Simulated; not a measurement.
## TiS2: valence-band photoemission

Wanted: projected DOS of TiS2, weighted into photoemission and X-ray emission spectra, at several levels of theory.

Program: an electronic-structure code. Level of theory: DFT, PBE, plane-wave PAW, default files, scalar-relativistic, in the first sound run; inputs show where later runs differ. Results are calculated unless marked as measured.

The database entry behind the starting cell is an old determination (1949), so it need not match the best structure at ambient conditions.

**1. Starting point**

Symmetry: P-3m1, No. 164, trigonal system. The conventional cell has a = 3.412 Å, b = 3.412 Å, c = 5.695 Å, α = 90.00°, β = 90.00°, γ = 120.00°. Nearest to Ti lie 6 S at 2.43 Å. S has 3 Ti at 2.43 Å nearest. Farther neighbours and most contacts between anions are not listed.

**2. The base run**

The base run gives the projected DOS, from which the spectra are built. The DOS is taken on a denser mesh than the density.

input.yaml

```yaml
crystal:
  lattice:
    - [3.412, 0.0, 0.0]
    - [-1.706, 2.9548786777, 0.0]
    - [0.0, 0.0, 5.695]
  atoms:
    - { symbol: Ti, position: [0.0, 0.0, 0.0] }
    - { symbol: S, position: [0.6666666667, 0.3333333333, 0.75] }
    - { symbol: S, position: [0.3333333333, 0.6666666667, 0.25] }
kpoints:
  mp_grid: { grid: [12, 12, 6] }
  band_path:
    path:
      - [[0.0, 0.0, 0.0], [0.5, 0.0, 0.0], [0.333333, 0.333333, 0.0], [0.0, 0.0, 0.0], [0.0, 0.0, 0.5], [0.5, 0.0, 0.5], [0.333333, 0.333333, 0.5], [0.0, 0.0, 0.5]]
      - [[0.5, 0.0, 0.5], [0.5, 0.0, 0.0]]
      - [[0.333333, 0.333333, 0.5], [0.333333, 0.333333, 0.0]]
    npoints: 10
scf:
  occupations: { method: fermi_dirac, width: 0.02 }
  n_extra_bands: 10
hamiltonian:
  xc: pbe
  pseudopotentials: { kind: paw }
output:
  forces: true
  stress: true
  dos:
    projected: true
    de: 0.05
    e_range: [-28, 12]
    nscf_kmesh: { grid: [18, 18, 8] }
  fatbands: true
  write_density: true
  write_potential: true
  elf: true
  volumetric_format: npy
```

On the command line:

```bash
> dft run input.yaml --threads 2 --pin off --max-ram 4096MiB --backend cpu --events-out ev --progress --plain --runs-dir out
```

Numbers of over 12 decimals in the logs are rounded to 6 here.

The program printed:

```text
scf.n_extra_bands = 10 over 12 filled bands (N_el = 24.0): the run solves 22 bands
Engine: dft, x86_64-unknown-linux-gnu
Pseudopotentials: kind: paw
Pseudopotential: Ti, paw, valence charge 12, recommended cutoff 420 eV (normal), Ti.paw
Pseudopotential: S, paw, valence charge 6, recommended cutoff 420 eV (normal), S.paw
Functional definition: PBE
  parameter kappa = 0.804
  parameter beta = 0.066725
  exchange = pbe_x(kappa = kappa, mu = beta*pi^2/3)
  correlation = pbe_c(beta = beta)
Crystal: 3 atoms, lattice volume = 57.417 Å³
Basis set: ecut = 420 eV, 1123 PW (Γ), exchange–correlation on 48×48×80 points (8 copies of the dense FFT grid, shifted against one another)
Bands: 22, of which v1, the nominal top of the filled ones, is band 12 counted from 1 (11 counted from 0)
Symmetry: 12 space group operations
Space group: P-3m1 (ITA 164), of the structure as read, at distance tolerance 3.9e-5 Å
k-points: 100 of 864
Non-local potential: Ti, projectors of the file, l = 0: 3, l = 1: 2, l = 2: 3, l = 3: 1
Non-local potential: S, projectors of the file, l = 0: 2, l = 1: 2, l = 2: 2
PAW form: soft (Blöchl's): semilocal exchange-correlation on the pseudo side does not see the compensation charge
PAW one-centre angular grid: Ti, 590 points (default); XC on 64 Gauss nodes
PAW one-centre angular grid: S, 110 points (default); XC on 64 Gauss nodes
Initial density: superposition of atomic densities (neutral atoms: chi_scale 0, normalization atom), corrected by the library's trained network
Initial wavefunctions: pseudopotential atomic-orbital guess
Functional: x = pbe(κ = 0.804, μ = 0.219515), c = pbe(β = 0.066725)
SCF iter   1: F=—  HF=-4307.666948 eV  |F-HF|=—  |Δ(HF+E_count)|=         —  Δρ=3.91e-3  dr2=1.58e-2  ethr=1.77e-3  ⟨swp⟩=5.7  Hψ=11187  notcnv=0  defer=9
preconditioner: auto → Kerker (q_TF=auto, 2.359 Å⁻¹)  [metal: Δε(μ)=0.045 eV  Ē_g=10.707 eV  σ=0.020 eV  W_gap=0.44  n_scr=10 (ndim 8)  ℏωp=19.6 eV  f_vac=0.009  D(μ)=0.35/eV (n_scr^D=0)]
SCF iter   2: F=—  HF=-4307.665551 eV  |F-HF|=—  |Δ(HF+E_count)|=   1.40e-3  Δρ=2.15e-3  dr2=4.97e-3  ethr=6.59e-5  ⟨swp⟩=2.0  Hψ=3487  notcnv=0  defer=415
SCF iter   3: F=—  HF=-4307.665268 eV  |F-HF|=—  |Δ(HF+E_count)|=   2.83e-4  Δρ=2.36e-4  dr2=1.13e-4  ethr=2.07e-5  ⟨swp⟩=2.0  Hψ=2213  notcnv=0  defer=471
SCF iter   4: F=—  HF=-4307.665263 eV  |F-HF|=—  |Δ(HF+E_count)|=   5.50e-6  Δρ=6.81e-5  dr2=5.11e-6  ethr=4.72e-7  ⟨swp⟩=2.3  Hψ=2303  notcnv=0  defer=471
SCF iter   5: F=—  HF=-4307.665288 eV  |F-HF|=—  |Δ(HF+E_count)|=   2.52e-5  Δρ=2.38e-5  dr2=9.79e-7  ethr=2.13e-8  ⟨swp⟩=2.2  Hψ=2338  notcnv=0  defer=471
SCF iter   6: F=-4307.665288 eV  HF=-4307.665288 eV  |F-HF|=1.66e-8  |Δ(HF+E_count)|=   1.91e-7  Δρ=7.85e-6  dr2=5.24e-8  ethr=4.17e-10  ⟨swp⟩=11.6  Hψ=14854  notcnv=0
SCF 1 converged in 6 iterations: F = -4307.665288 eV  dr2 = 5.24e-8
  greatest PAW one-centre occupation: 0.999 electrons in one spin orbital (limit 2), on the Ti atom at site 0 (counted from 0), in its partial waves of l = 0
NSCF: frozen V_eff on 93 k-points
NSCF: frozen V_eff on 266 k-points
SCF converged after 6 iterations
Free energy (F): -4307.665288 eV
Harris-Foulkes:  -4307.665288 eV  (|F-HF|=1.66e-8)
Internal energy: -4307.664582 eV  (E = F + TS)
E sigma→0 (E₀):  -4307.664935 eV
Entropy (-TS):   -0.000707 eV (-0.236 meV/atom)
Fermi energy:    7.806321 eV
--- Per-component energies (eV) ---
  E_band       = -214.832600
  E_kinetic    = 485.016577
  E_local      = -1567.922244  (includes V_loc(G=0)·N_el)
  E_nonlocal   = 62.723502
  E_hartree    = 640.773722
  E_xc         = -292.385572
  E_vxc        = -297.727599  (∫ρ·V_xc dr)
  E_paw        = -2246.769232  (= ΣΔE_a)
  E_vpaw       = -178.472739  (= ΣTr[D̂ρ^β])
  E_aug_tail   = 0.000133  (compensation charges beyond the density's cutoff)
  E_ewald      = -1389.101467
  E_smearing   = -0.000707  (= −TS)
  E_closure    = 0.000000  (closes the sum)
  Σ components = -4307.665288   (vs F -4307.665288, Δ=0.00e0)
--- Forces (eV/Å), atoms counted from 1 ---
  atom   1  Ti    -0.00000000     0.00000000     0.00000000
  atom   2  S     -0.00000000    -0.00000000     0.14305662
  atom   3  S      0.00000000     0.00000000    -0.14305662
  max |Σ_I F_I| component: 1.85e-17 eV/Å
--- Stress (GPa, compression-positive) ---
        0.091857       0.000000       0.000000
        0.000000       0.091857      -0.000000
        0.000000      -0.000000       1.051230
  P = ⅓ Tr σ = 0.4116 GPa (4.116 kbar)
--- Band table (eV; the first three rows and the last of 100) ---
  k-point 0: bands = [... 8 lower, 5.0291, 7.7762, 7.8710, 7.8710, 8.2884, 8.2884, 8.7049, 11.2368, ... 6 higher]
  k-point 1: bands = [... 8 lower, 5.0400, 7.1483, 7.8251, 7.8251, 8.2846, 8.2846, 8.9852, 11.3110, ... 6 higher]
  k-point 2: bands = [... 8 lower, 5.0623, 6.0780, 7.7372, 7.7372, 8.2756, 8.2756, 9.2233, 11.4600, ... 6 higher]
  k-point 99: bands = [... 8 lower, 3.9832, 4.7794, 5.6044, 5.6044, 8.9680, 9.2620, 9.2620, 11.4266, ... 6 higher]
```

The job ended after 15 s (2 threads of Intel Xeon Platinum 8488C (Sapphire Rapids), shared host; peak memory 0.52 GiB).

The column dr2 measures how far the density is from self-consistency, as an energy; F and HF (Harris–Foulkes) agree once it is small.

This step gave:

```yaml
free_energy: -4307.6653 eV
energy_at_zero_smearing: -4307.6649 eV
smearing_term_ts: 7.07e-4 eV
fermi_energy: 7.806 eV
symmetry_operations: 12
pressure: 0.4116 GPa
zero_of_energy: Fermi level
share_of_occupied_states_in_no_projected_shell: 0.0092 of the occupied states in the window
dos_at_the_fermi_level: 0.1756 states/eV/cell
```

The electronic bands at the labelled points (eV, zero at the Fermi level; # counts the bands kept):

| point | #5 | #6 | #7 | #8 | #9 | #10 | #11 | #12 |
| --- | --- | --- | --- | --- | --- | --- | --- | --- |
| Γ | -2.76 | -0.02 | 0.08 | 0.08 | 0.50 | 0.50 | 0.91 | 3.44 |
| halfway | -2.90 | -2.59 | -1.23 | -0.78 | 0.45 | 1.45 | 1.61 | 3.37 |
| M | -2.89 | -2.63 | -2.62 | -1.58 | 0.22 | 1.52 | 1.92 | 3.67 |
| halfway | -2.95 | -2.85 | -2.59 | -2.26 | 0.91 | 1.58 | 1.84 | 3.15 |
| K | -4.08 | -2.62 | -2.62 | -2.33 | 1.16 | 1.78 | 1.78 | 2.96 |
| halfway | -3.28 | -2.61 | -1.99 | -0.90 | 0.72 | 1.53 | 1.74 | 2.83 |
| Γ | -2.76 | -0.02 | 0.08 | 0.08 | 0.50 | 0.50 | 0.91 | 3.44 |
| halfway | -2.74 | -1.17 | -0.01 | -0.01 | 0.49 | 0.49 | 1.33 | 3.59 |
| A | -2.72 | -2.43 | -0.10 | -0.10 | 0.48 | 0.48 | 1.50 | 3.74 |
| halfway | -2.62 | -2.61 | -1.33 | -1.19 | 0.44 | 1.52 | 1.95 | 2.89 |
| L | -2.80 | -2.79 | -1.25 | -1.24 | -0.04 | 1.52 | 1.89 | 3.35 |
| halfway | -2.93 | -2.92 | -2.15 | -1.64 | 0.61 | 1.58 | 1.72 | 3.15 |
| H | -3.81 | -3.01 | -2.19 | -2.19 | 1.18 | 1.47 | 1.47 | 3.63 |
| halfway | -2.72 | -2.34 | -2.05 | -1.31 | 0.90 | 1.22 | 1.98 | 3.00 |
| A | -2.72 | -2.43 | -0.10 | -0.10 | 0.48 | 0.48 | 1.50 | 3.74 |
| jump to L | -2.80 | -2.79 | -1.25 | -1.24 | -0.04 | 1.52 | 1.89 | 3.35 |
| halfway | -2.88 | -2.72 | -1.87 | -1.40 | 0.14 | 1.52 | 1.91 | 3.58 |
| M | -2.89 | -2.63 | -2.62 | -1.58 | 0.22 | 1.52 | 1.92 | 3.67 |
| jump to H | -3.81 | -3.01 | -2.19 | -2.19 | 1.18 | 1.47 | 1.47 | 3.63 |
| halfway | -4.09 | -2.62 | -2.39 | -2.39 | 1.17 | 1.61 | 1.61 | 3.29 |
| K | -4.08 | -2.62 | -2.62 | -2.33 | 1.16 | 1.78 | 1.78 | 2.96 |

Of the projections kept (Ti s, Ti d, S s, S p, not projected), the largest for each band there; the rest of the weight can lie on other orbitals:

| point | #5 | #6 | #7 | #8 | #9 | #10 | #11 | #12 |
| --- | --- | --- | --- | --- | --- | --- | --- | --- |
| Γ | Ti d 0.51 | S p 0.98 | S p 0.99 | S p 0.99 | Ti d 0.98 | Ti d 0.98 | Ti d 0.79 | S p 0.51 |
| M | S p 0.56 | S p 0.97 | S p 0.54 | S p 0.97 | Ti d 0.77 | Ti d 1.00 | Ti d 0.87 | Ti d 0.55 |
| K | S p 0.73 | S p 0.75 | S p 0.75 | S p 0.97 | Ti d 0.92 | Ti d 0.77 | Ti d 0.77 | Ti d 0.64 |
| Γ | Ti d 0.51 | S p 0.98 | S p 0.99 | S p 0.99 | Ti d 0.98 | Ti d 0.98 | Ti d 0.79 | S p 0.51 |
| A | Ti d 0.52 | S p 0.97 | S p 0.99 | S p 0.99 | Ti d 0.98 | Ti d 0.98 | Ti d 0.69 | S p 0.52 |
| L | S p 0.57 | S p 0.63 | S p 0.96 | S p 0.97 | Ti d 0.83 | Ti d 1.00 | Ti d 0.89 | Ti d 0.55 |

The DOS has structure finer than the step of the table below, so its rows give means over 1 eV, whole bins alone (the curve runs from -15.2 to 9.18 eV). Peaks (eV: height): total -11.9: 7.46, -2.7: 9.34, 1.6: 7.28, 1.8: 6.77; S 3p -4.3: 3.59, -2.7: 5.75, -1.4: 2.51, 3.2: 1.67; Ti 3d -2.7: 3.35, 0.7: 3.39, 1.6: 6.25, 1.8: 5.61; S 3s -11.9: 6.67; Ti 4s -13.3: 0.248, -4.5: 0.164, 1.9: 0.122, 8.3: 0.444.

* holds the states left over by the projection beside any projected weight of its own. The DOS by E, zero at the Fermi level; means over each step; values in states/eV/cell:

| E (eV) | total | S 3p | Ti 3d | S 3s | Ti 4s | Ti 4p* |
| --- | --- | --- | --- | --- | --- | --- |
| -14 | 0.0642 | 5.6e-4 | 3.0e-5 | 0.0371 | 0.0263 | 7.9e-5 |
| -13 | 0.828 | 0.0212 | 0.00905 | 0.576 | 0.216 | 0.00423 |
| -12 | 3.11 | 0.0499 | 0.222 | 2.73 | 0.0873 | 0.0191 |
| -11 | 0 | 0 | 0 | 0 | 0 | 0 |
| -10 | 0 | 0 | 0 | 0 | 0 | 0 |
| -9 | 0 | 0 | 0 | 0 | 0 | 0 |
| -8 | 0 | 0 | 0 | 0 | 0 | 0 |
| -7 | 0 | 0 | 0 | 0 | 0 | 0 |
| -6 | 0 | 0 | 0 | 0 | 0 | 0 |
| -5 | 1.19 | 0.845 | 0.204 | 0.0247 | 0.0992 | 0.0129 |
| -4 | 2.54 | 1.93 | 0.410 | 0.0694 | 0.0882 | 0.0413 |
| -3 | 3.92 | 2.60 | 1.14 | 0.0678 | 0.0441 | 0.0598 |
| -2 | 2.57 | 2.00 | 0.446 | 0.0630 | 0.0187 | 0.0465 |
| -1 | 1.59 | 1.30 | 0.236 | 0.0191 | 0.00382 | 0.0269 |
| 0 | 0.762 | 0.267 | 0.461 | 0.0107 | 0.00590 | 0.0165 |
| 1 | 2.68 | 0.492 | 2.11 | 0.0160 | 0.0134 | 0.0445 |
| 2 | 2.76 | 0.421 | 2.28 | 0.00853 | 0.0331 | 0.0212 |
| 3 | 2.51 | 0.902 | 1.42 | 0.0721 | 0.00393 | 0.114 |
| 4 | 1.49 | 0.521 | 0.823 | 0.0724 | 0.00861 | 0.0604 |
| 5 | 0 | 0 | 0 | 0 | 0 | 0 |
| 6 | 0.257 | 0.00727 | 0.00402 | 0.00213 | 0.0115 | 0.232 |
| 7 | 1.54 | 0.0776 | 0.0232 | 0.0272 | 0.202 | 1.21 |
| 8 | 2.21 | 0.120 | 0.0311 | 0.0800 | 0.346 | 1.63 |

Sums over each group's atoms; a table of it gives point samples, which can step over narrow peaks. DOS of the group against E, zero at the Fermi level; values in states/eV:

| E (eV) | S2: S 3p | Ti1: Ti 3d | S2: S 3s | Ti1: Ti 4s |
| --- | --- | --- | --- | --- |
| -14 | 0 | 0 | 0 | 0 |
| -12 | 0.0830 | 0.499 | 5.61 | 0.0872 |
| -10 | 0 | 0 | 0 | 0 |
| -8 | 0 | 0 | 0 | 0 |
| -6 | 0 | 0 | 0 | 0 |
| -4 | 1.69 | 0.355 | 0.0624 | 0.0695 |
| -2 | 1.88 | 0.393 | 0.0613 | 0.0192 |
| 0 | 0.102 | 0.143 | 0.00249 | 0.00105 |
| 2 | 0.390 | 1.58 | 0.00659 | 0.0290 |
| 4 | 0.412 | 0.699 | 0.0780 | 0.00831 |
| 6 | 0.00697 | 0.00417 | 0.00207 | 0.0105 |
| 8 | 0.115 | 0.0283 | 0.0763 | 0.337 |

This run's widths, added to any smearing of the DOS itself: Gaussian 0.2 eV, Lorentzian 0.1 eV plus 0.05 an eV of depth. Intensity against binding energy, zero at the Fermi level; values in % of the maximum within 13 eV:

| binding energy (eV) | 60 eV | 1486.7 eV | 5414.7 eV |
| --- | --- | --- | --- |
| -1 | 0.607 | 0.399 | 0.199 |
| 0 | 2.98 | 1.69 | 0.556 |
| 1 | 20.7 | 11.7 | 3.44 |
| 2 | 36.8 | 20.7 | 7.12 |
| 3 | 60.8 | 25.2 | 8.15 |
| 4 | 32.1 | 19.4 | 7.59 |
| 5 | 16.9 | 10.2 | 4.47 |
| 6 | 1.79 | 1.38 | 0.826 |
| 7 | 0.869 | 1.01 | 0.799 |
| 8 | 0.712 | 1.22 | 1.10 |
| 9 | 0.845 | 1.90 | 1.82 |
| 10 | 1.48 | 3.89 | 3.85 |
| 11 | 4.84 | 13.6 | 13.6 |
| 12 | 34.8 | 98.6 | 98.6 |
| 13 | 10.5 | 33.1 | 33.5 |
| 14 | 2.52 | 7.84 | 7.93 |
| 15 | 0.902 | 2.62 | 2.63 |

Maxima picked by a test of local sharpness, so broad peaks and shoulders can be missing; peaks within 0.45 eV of a curve's cut are left out. Valence peaks, by row:

| photon energy (eV) | binding energy (eV) | height (% of the maximum within 13 eV) | main shell | its share (%) |
| --- | --- | --- | --- | --- |
| 60 | 12.05 | 35.22 | S 3s | 75.76 |
| 60 | 4.35 | 38.97 | Ti 3d | 54.03 |
| 60 | 2.7 | 100 | Ti 3d | 72.89 |
| 60 | 1.6 | 35.92 | Ti 3d | 50.11 |
| 1487 | 12.05 | 100 | S 3s | 98.23 |
| 1487 | 4.3 | 23.2 | S 3p | 77.78 |
| 1487 | 2.75 | 36.05 | S 3p | 77.56 |
| 1487 | 1.55 | 22.08 | S 3p | 84.29 |
| 5415 | 12.05 | 100 | S 3s | 98.67 |
| 5415 | 4.35 | 8.51 | S 3p | 48.59 |
| 5415 | 2.75 | 10.98 | S 3p | 58.41 |

Shapes are the site's partial DOS without matrix elements, which overweights lines from ligand s bands. The intensity by emission energy less the core level's binding energy, zero at the Fermi level; read off at these points; values in % of the unpolarised maximum:

| emission energy less the core level's binding energy (eV) | Ti L-alpha | S K-beta | S K-beta, E along x | S K-beta, E along y | S K-beta, E along z | S L2,3 |
| --- | --- | --- | --- | --- | --- | --- |
| -15.00 | 0.407 | 0.422 | 0.404 | 0.404 | 0.457 | 2.58 |
| -14.50 | 0.562 | 0.505 | 0.476 | 0.476 | 0.562 | 4.14 |
| -14.00 | 0.855 | 0.648 | 0.596 | 0.596 | 0.752 | 8.06 |
| -13.50 | 1.51 | 0.908 | 0.815 | 0.815 | 1.10 | 17.8 |
| -13.00 | 3.30 | 1.29 | 1.15 | 1.15 | 1.59 | 35.0 |
| -12.50 | 8.05 | 1.70 | 1.48 | 1.48 | 2.14 | 70.4 |
| -12.00 | 12.2 | 1.78 | 1.50 | 1.50 | 2.34 | 98.5 |
| -11.50 | 6.85 | 1.40 | 1.20 | 1.20 | 1.79 | 47.4 |
| -11.00 | 2.64 | 1.11 | 1.03 | 1.03 | 1.29 | 15.1 |
| -10.50 | 1.36 | 1.06 | 1.03 | 1.03 | 1.14 | 6.82 |
| -10.00 | 0.919 | 1.13 | 1.12 | 1.12 | 1.16 | 3.91 |
| -9.50 | 0.742 | 1.27 | 1.27 | 1.27 | 1.27 | 2.54 |
| -9.00 | 0.682 | 1.48 | 1.50 | 1.50 | 1.46 | 1.79 |
| -8.50 | 0.692 | 1.78 | 1.81 | 1.81 | 1.74 | 1.34 |
| -8.00 | 0.763 | 2.21 | 2.25 | 2.25 | 2.13 | 1.04 |
| -7.50 | 0.905 | 2.84 | 2.91 | 2.91 | 2.71 | 0.841 |
| -7.00 | 1.16 | 3.85 | 3.96 | 3.96 | 3.63 | 0.702 |
| -6.50 | 1.64 | 5.61 | 5.81 | 5.81 | 5.22 | 0.610 |
| -6.00 | 2.76 | 9.35 | 9.78 | 9.78 | 8.49 | 0.572 |
| -5.50 | 6.93 | 19.1 | 20.2 | 20.2 | 16.8 | 0.731 |
| -5.00 | 18.6 | 39.8 | 41.7 | 41.7 | 36.0 | 1.58 |
| -4.50 | 33.0 | 64.6 | 66.7 | 66.7 | 60.4 | 2.78 |
| -4.00 | 34.7 | 70.7 | 73.6 | 73.6 | 64.8 | 3.41 |
| -3.50 | 41.2 | 71.8 | 72.7 | 72.7 | 70.0 | 3.57 |
| -3.00 | 80.5 | 91.8 | 92.1 | 92.1 | 91.1 | 3.27 |
| -2.72 | 99.8 | 99.8 | 101 | 101 | 97.4 | 3.81 |
| -2.50 | 86.9 | 97.1 | 97.8 | 97.8 | 95.8 | 3.90 |
| -2.00 | 44.2 | 84.9 | 82.6 | 82.6 | 89.6 | 3.26 |
| -1.50 | 32.7 | 77.3 | 73.5 | 73.5 | 84.9 | 2.30 |
| -1.00 | 21.8 | 54.2 | 49.4 | 49.4 | 63.6 | 1.13 |
| -0.50 | 11.4 | 30.9 | 27.4 | 27.4 | 37.8 | 0.493 |
| 0.00 | 4.40 | 15.3 | 13.6 | 13.6 | 18.5 | 0.223 |
| 0.50 | 1.72 | 7.32 | 6.72 | 6.72 | 8.42 | 0.150 |
| 1.00 | 1.06 | 4.48 | 4.21 | 4.21 | 4.98 | 0.130 |

Shapes are the site's partial DOS without matrix elements, which overweights lines from ligand s bands. Emission peaks, by row:

| line | energy (eV) | height (%) |
| --- | --- | --- |
| Ti L-alpha | -12.05 | 12.32 |
| Ti L-alpha | -4.25 | 35.86 |
| Ti L-alpha | -2.7 | 100 |
| S K-beta | -4.15 | 71.33 |
| S K-beta | -2.7 | 100 |
| S K-beta, E along x | -4.1 | 74.18 |
| S K-beta, E along x | -2.7 | 101.2 |
| S K-beta, E along y | -4.1 | 74.18 |
| S K-beta, E along y | -2.7 | 101.2 |
| S K-beta, E along z | -4.2 | 65.71 |
| S K-beta, E along z | -2.7 | 97.54 |
| S L2,3 | -12.05 | 100 |

ELF in the ac plane at fractional y = 0.000, with atoms of Ti within 0.2 Å of it. It is the smooth field of the valence electrons, not physical close to the nuclei.

Ten even steps from '0' (0.01) to '9' (0.80), each cell a mean:
```
25741133211574
67631356531477
55323688763235
11136899985211
00258999997410
01268999998521
01258999997421
00146899986310
00024677764200
00012333321000
00000011100000
00000000000000
00001233221000
00024567653100
00136889875310
01257999997421
01268999998521
00258999997410
00137999986210
44224788863234
77622466531367
35741234311575
03751122211662
```
Columns run along a (3.4 Å), rows up along c (5.7 Å). Atoms in or near the plane, at fractional coordinates: Ti at (0.00, 0.00).

Electrostatic potential energy in the ac plane at fractional y = 0.000, with atoms of Ti within 0.2 Å of it. With pseudopotentials it is smooth inside the atoms' cores, unlike the true potential.

Values in eV, 23 rows by 14 columns, each cell a mean:
```
-31 -31 -27 -16  -1   6   8   9   8   5  -4 -19 -28 -31
-29 -28 -21  -9   2   7   8   9   8   6   0 -12 -23 -28
-21 -18 -10  -1   5   7   8   8   8   7   4  -3 -12 -19
 -6  -3   1   5   7   7   7   6   7   7   6   4   0  -4
  5   6   7   8   8   6   5   4   5   7   8   8   7   6
  9   9  10   9   8   7   5   4   5   7   9  10   9   9
 11  11  11  11   9   8   6   5   6   8  10  11  11  11
 12  12  12  12  11   9   8   8   8  10  11  12  12  12
 13  13  13  12  12  11  10  10  11  11  12  12  13  13
 13  13  13  13  12  12  12  12  12  12  12  13  13  13
 13  13  13  13  13  13  12  12  12  13  13  13  13  13
 13  13  13  13  13  13  13  12  13  13  13  13  13  13
 13  13  13  13  12  12  12  12  12  12  13  13  13  13
 13  13  13  12  12  11  11  10  11  11  12  12  13  13
 12  12  12  12  11  10   9   8   9  10  11  12  12  12
 11  11  11  11  10   8   6   6   7   8  10  11  11  11
  9  10  10  10   9   7   5   4   5   7   9  10  10  10
  6   7   8   8   8   6   5   4   5   7   8   8   7   6
 -2   0   3   6   7   7   6   6   6   7   7   5   3   0
-18 -15  -8   1   5   7   8   8   8   7   5  -1  -9 -16
-29 -26 -20  -8   3   7   8   9   8   6   1 -11 -21 -27
-31 -31 -27 -15  -1   6   8   9   8   5  -4 -18 -28 -31
-31 -31 -29 -18  -3   5   8   9   8   5  -6 -22 -30 -31
```
Columns run along a (3.4 Å; values clipped at the 3rd and 97th percentile), rows up along c (5.7 Å). Atoms in or near the plane, at fractional coordinates: Ti at (0.00, 0.00).

Valence density in the ac plane at fractional y = 0.000, with atoms of Ti within 0.2 Å of it. It is the smooth field of the valence electrons, not physical close to the nuclei.

Ten steps, logarithmic in the rise over the least value, from '0' (0.01 × 1e0 e/Å³) to '9' (9.91 × 1e0 e/Å³), each cell a mean:
```
99853222223689
88642222223578
65432223222356
33222333332223
11222333332211
11122333332211
01112333322111
00112222221100
00001122211000
00000111110000
00000000000000
00000000000000
00000111110000
00001112111000
00011222221100
01112233322110
11122333332211
11222333332211
22222333332222
55432233322345
87642222223468
99852222223689
99853221223689
```
Columns run along a (3.4 Å), rows up along c (5.7 Å). Atoms in or near the plane, at fractional coordinates: Ti at (0.00, 0.00).

Recipe: projected DOS times atomic cross section and asymmetry factor (linear light, 0° from the polarisation), occupied states only, Fermi edge at 300 K, a Lorentzian width of 0.1 eV growing by 0.05 eV per eV of binding energy, and a resolution of 0.2 eV. Curves are cut 10 eV under the photon energy, above any shell that the free atom's threshold puts out of reach, or at the lower edge of the window: 15.2 eV at 60 eV, 15.2 eV at 1486.7 eV and 15.2 eV at 5414.7 eV. A star in tables and legends marks shells that hold the states left over by the projection (0.9 % of the filled ones), a stand-in for orbitals that the files don't project on. Matrix elements of the solid and inelastic losses aren't modelled, nor non-dipole terms, which matter above 3 keV.

Share of each shell in the spectrum's area (%), by photon energy:

| shell | 60 eV | 1486.7 eV | 5414.7 eV |
| --- | --- | --- | --- |
| Ti 4s | 0.7 | 2.4 | 4.1 |
| Ti 3d | 51.5 | 2.6 | 0.3 |
| S 3s | 18.6 | 65.0 | 86.5 |
| S 3p | 29.2 | 29.7 | 9.0 |

Cross sections used, in Mb an electron:

| shell | 60 eV | 1486.7 eV | 5414.7 eV |
| --- | --- | --- | --- |
| Ti 4s | 0.043 | 2.3e-4 | 1.3e-5 |
| Ti 3d | 1.2 | 9.2e-5 | 4.4e-7 |
| S 3s | 0.19 | 9.8e-4 | 4.3e-5 |
| S 3p | 0.18 | 2.5e-4 | 3.5e-6 |

The DOS rests on a finite mesh, so a small value at the Fermi level is uncertain. At the Fermi level the DOS is 0.18 states/eV a cell, a small value.

[end of part 1 of 3]

[Logs are printed without paths, hosts, clocks, repeated set-up lines and the standing remarks that a program may print on its own settings, such as how far it seeks lower states.]

[Hosts, paths, dates, database ids (printed as entryN), source tags and the programs' standing remarks are cut or masked in the printed files.]

[Maps of the electrostatic potential energy from the program leave out the sawtooth potential of an applied field or a dipole correction, so their vacuum need not be flat; work functions include it.]

[Peak lists hold at most the 14 tallest peaks of each spectrum; further lines can be left out.]
